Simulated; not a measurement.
# CrI2: parallel and opposed starts, part 2 of 2

A self-consistent run ends on one state, which hangs on the start. Several orders of CrI2 are therefore started and their energies compared.

Plane-wave spin-polarised DFT; first run at PBEsol with U = 3.5 eV on Cr d; each input names its own settings.

So far, largest site moment (μB): step 2 (order 1, typed as ferro +) 3.77; step 3 (order 2, typed as antiferro q=(0,1/2,0) +−) 3.75; step 4 (start 3: antiferro q=(1/2,1/2,0) +−) 3.76.

### Step 5. Run 4 (ferro +)

Level of this step: PBEsol with U = 3.5 eV on Cr d; plane-wave spin-polarised DFT, collinear, PAW, self-consistent single point; PAW set soft_1.

The same order again, its shells started from the orbital state of the lowest run.

input.yaml

```yaml
crystal:
  lattice:
    - [3.935452, -1.973483, 0.0]
    - [3.935452, 1.973483, 0.0]
    - [-3.472495, 0.0, 7.313896]
  atoms:
    - { symbol: Cr, position: [0.0, 0.0, 0.0], spin: 3.0 }
    - { symbol: I, position: [0.276363, 0.276363, 0.776738] }
    - { symbol: I, position: [0.723637, 0.723637, 0.223262] }
magnetization:
  spin_polarized: true
kpoints:
  mp_grid: { grid: [8, 8, 4] }
hamiltonian:
  xc: pbesol
  hubbard:
    occupation_matrices:
      a0_more:
        matrix:
          - [0.9947, 0.001, 0.0, -0.0004, 0.0]
          - [0.001, 0.9897, 0.0, -0.0038, 0.0]
          - [0.0, 0.0, 0.5961, 0.0, 0.2396]
          - [-0.0004, -0.0038, 0.0, 0.9917, 0.0]
          - [0.0, 0.0, 0.2396, 0.0, 0.8519]
      a0_less:
        matrix:
          - [0.0296, -0.0049, 0.0, 0.0026, 0.0]
          - [-0.0049, 0.0458, 0.0, 0.013, 0.0]
          - [0.0, 0.0, 0.1333, 0.0, -0.0637]
          - [0.0026, 0.013, 0.0, 0.0434, 0.0]
          - [0.0, 0.0, -0.0637, 0.0, 0.0657]
    sites:
      - { site: 0, l: d, u_eff: 3.5, starting_ns: [{ spin: up, occupation_matrix: a0_more }, { spin: down, occupation_matrix: a0_less }] }
  pseudopotentials: { kind: paw, paw: { folder: soft_1 }, xc_functional: pbe }
scf:
  occupations: { method: fermi_dirac, width: 0.05 }
  lower_state_search: "off"
checkpoint:
  write: ground.run
  compress: false
  write_wavefunctions: false
  write_every: 100000
```

Run with:

```
$ dft run input.yaml --threads 4 --pin off --max-ram 8192MiB --backend cpu --events-out ev --progress --plain --runs-dir out
```

Numbers of over 12 decimals in the logs are rounded to 6 here.

The log of the run:

```text
[...]
Crystal: 3 atoms, lattice volume = 113.607 Å³
Basis set: ecut = 420 eV, 2221 PW (Γ)
Bands: 31, of which v1, the nominal top of the filled ones, is band 24 counted from 1 (23 counted from 0)
Symmetry: 4 space group operations
[...]
k-points: 78 of 256
[...]
Starting moments: Σ|m| = 3 μB on 1 of 3 sites
[...]
Free energy (F): -18213.430320 eV
[...]
Internal energy: -18213.430318 eV  (E = F + TS)
E sigma→0 (E₀):  -18213.430319 eV
Entropy (-TS):   -0.000002 eV (-0.001 meV/atom)
Fermi energy:    5.573587 eV
[...]
--- Specified on-site occupations, and those of the state reported ---
  electrons in the specified blocks: 4.7419 specified, 4.7400 found
[...]
Occupation matrices written to <dir>
[key lines of the parts left out:]
SCF converged after 13 iterations
Magnetization: 4.0000 μB (26.0000 up, 22.0000 down)
```

The job ended after 9.2 s (4 threads of Arm Neoverse V1, shared host; peak memory 0.73 GiB; 35 s of CPU time).

The run ends ferromagnetic, with moments up to 3.77 μB.

It ends on the same state as the earlier run of this order.

### Step 6. Run 5 (antiferro q=(0,1/2,0) +−)

An open shell under U can end in several orbital states, so this order is run again from the occupation matrices of the lowest run so far.

input.yaml: that of step 5 with these lines changed.

```diff
@@ -3,3 +3,3 @@
     - [3.935452, -1.973483, 0.0]
-    - [3.935452, 1.973483, 0.0]
+    - [7.870904, 3.946966, 0.0]
     - [-3.472495, 0.0, 7.313896]
@@ -7,4 +7,7 @@
     - { symbol: Cr, position: [0.0, 0.0, 0.0], spin: 3.0 }
-    - { symbol: I, position: [0.276363, 0.276363, 0.776738] }
-    - { symbol: I, position: [0.723637, 0.723637, 0.223262] }
+    - { symbol: Cr, position: [0.0, 0.5, 0.0], spin: -3.0 }
+    - { symbol: I, position: [0.276363, 0.1381815, 0.776738] }
+    - { symbol: I, position: [0.276363, 0.6381815, 0.776738] }
+    - { symbol: I, position: [0.723637, 0.3618185, 0.223262] }
+    - { symbol: I, position: [0.723637, 0.8618185, 0.223262] }
 magnetization:
@@ -12,3 +15,3 @@
 kpoints:
-  mp_grid: { grid: [8, 8, 4] }
+  mp_grid: { grid: [8, 4, 4] }
 hamiltonian:
@@ -33,2 +36,3 @@
       - { site: 0, l: d, u_eff: 3.5, starting_ns: [{ spin: up, occupation_matrix: a0_more }, { spin: down, occupation_matrix: a0_less }] }
+      - { site: 1, l: d, u_eff: 3.5, starting_ns: [{ spin: up, occupation_matrix: a0_less }, { spin: down, occupation_matrix: a0_more }] }
   pseudopotentials: { kind: paw, paw: { folder: soft_1 }, xc_functional: pbe }
```

The log of the run:

```text
[...]
Crystal: 6 atoms, lattice volume = 227.215 Å³
Basis set: ecut = 420 eV, 4435 PW (Γ)
Bands: 62, of which v1, the nominal top of the filled ones, is band 48 counted from 1 (47 counted from 0)
Symmetry: 2 space group operations
[...]
k-points: 68 of 128
[...]
Starting moments: Σ|m| = 6 μB on 2 of 6 sites
[...]
Free energy (F): -36426.845314 eV
[...]
Internal energy: -36426.845314 eV  (E = F + TS)
E sigma→0 (E₀):  -36426.845314 eV
Entropy (-TS):   -0.000000 eV (-0.000 meV/atom)
Fermi energy:    5.475046 eV
[...]
--- Specified on-site occupations, and those of the state reported ---
  electrons in the specified blocks: 9.4838 specified, 9.4861 found
[...]
Occupation matrices written to <dir>
[key lines of the parts left out:]
SCF converged after 13 iterations
Magnetization: 0.0000 μB (48.0000 up, 48.0000 down)
```

Elapsed: 17 s, on 4 threads; peak memory 1.6 GiB; 67 s of CPU time.

The run ends antiferromagnetic, with moments up to 3.75 μB, 2.55 meV an atom above the first run in free energy.

It ends on the same state as the earlier run of this order.

### Step 7. Energies of the orders

Lowest of the starts tried; no proof of the ground state. Ranking, by row:

```
               typed order        final state  order kept  energy over the lowest (meV an atom)  energy (meV a magnetic atom)  largest moment (μB)  net moment (μB a cell)  atoms
antiferro q=(1/2,1/2,0) +-  antiferromagnetic         yes                                     0                             0                3.764                       0      6
                   ferro +      ferromagnetic         yes                                 0.594                         1.782                3.771                       4      3
  antiferro q=(0,1/2,0) +-  antiferromagnetic         yes                                 3.148                         9.445                3.753                       0      6
```

### Step 8. Against a Heisenberg model

Couplings from a run on the lowest state (constrained moments), the nearest shells, then any above a tenth of the largest J:

```
 pair  distance (Å)  mean J (meV)  range within the shell (meV)
Cr–Cr          3.95          2.50                             0
Cr–Cr          4.40        -0.375                             0
Cr–Cr          7.11        0.0271                             0
Cr–Cr          7.59        0.0185                             0
Cr–Cr          7.87      -0.00999                             0
Cr–Cr          7.89         -1.05                             0
Cr–Cr          8.10       -0.0086                             0
Cr–Cr          8.53       -0.0949                             0
```

With E = −Σ J e·e over ordered pairs, summed pair by pair out to 11.84 Å, the orders cost (meV a magnetic atom):

```
               typed order  self-consistent  from the couplings
antiferro q=(1/2,1/2,0) +-              0.0                 0.0
                   ferro +              1.8                 2.5
  antiferro q=(0,1/2,0) +-              9.4                11.0
```

### Step 9. Summary of results

```json
{"lowest state found": "antiferromagnetic (typed antiferro q=(1/2,1/2,0) +−)", "largest site moment in that state": "3.76 μB", "net moment a cell in that state": "0 μB", "next state": "ferromagnetic, 1.78 meV a magnetic atom higher"}
```

In words: Of the runs that finished, the antiferromagnetic state from the start «antiferro q=(1/2,1/2,0) +−» lies lowest, with moments up to 3.76 μB, 1.8 meV a magnetic atom below the next, a ferromagnetic state. The two lowest states lie so close that the mesh, the functional or spin–orbit coupling could swap them. The moments on Cr change by no more than 1 % between the orders, so they keep their size. A coupling run on the lowest state with moments reads a negative rotation (-1.5 meV a cell at q = (0.00, 0.12, 0.25) of its cell, a point of a coarse mesh), so another order, collinear or not, may lie lower; for orders in the ranking the self-consistent energies outweigh this reading. The couplings rank the orders as the self-consistent runs do; the largest miss is 1.54 meV, on an order at 9.45 meV.

**Limits.** Only 3 distinct collinear end states were compared; further patterns, canted and longer-period orders are not in the ranking. The cell is a computed entry of a database, at its computed volume; whether it is the phase that this substance takes at low temperature was not checked, so the results belong to this structure alone. The program's own search for lower states was off in the run that this rests on.

[Logs and program files are shortened in this print: banners, set-up blocks, solver, clock and traceback lines can be left out without a mark of their own.]

[Logs are printed without paths, hosts, clocks, repeated set-up lines and the standing remarks that a program may print on its own settings, such as how far it seeks lower states.]

[Hosts, paths, dates, database ids (printed as entryN), source tags and the programs' standing remarks are cut or masked in the printed files.]

[Where a cell is said to come from a database of computed structures, the database is the Materials Project.]
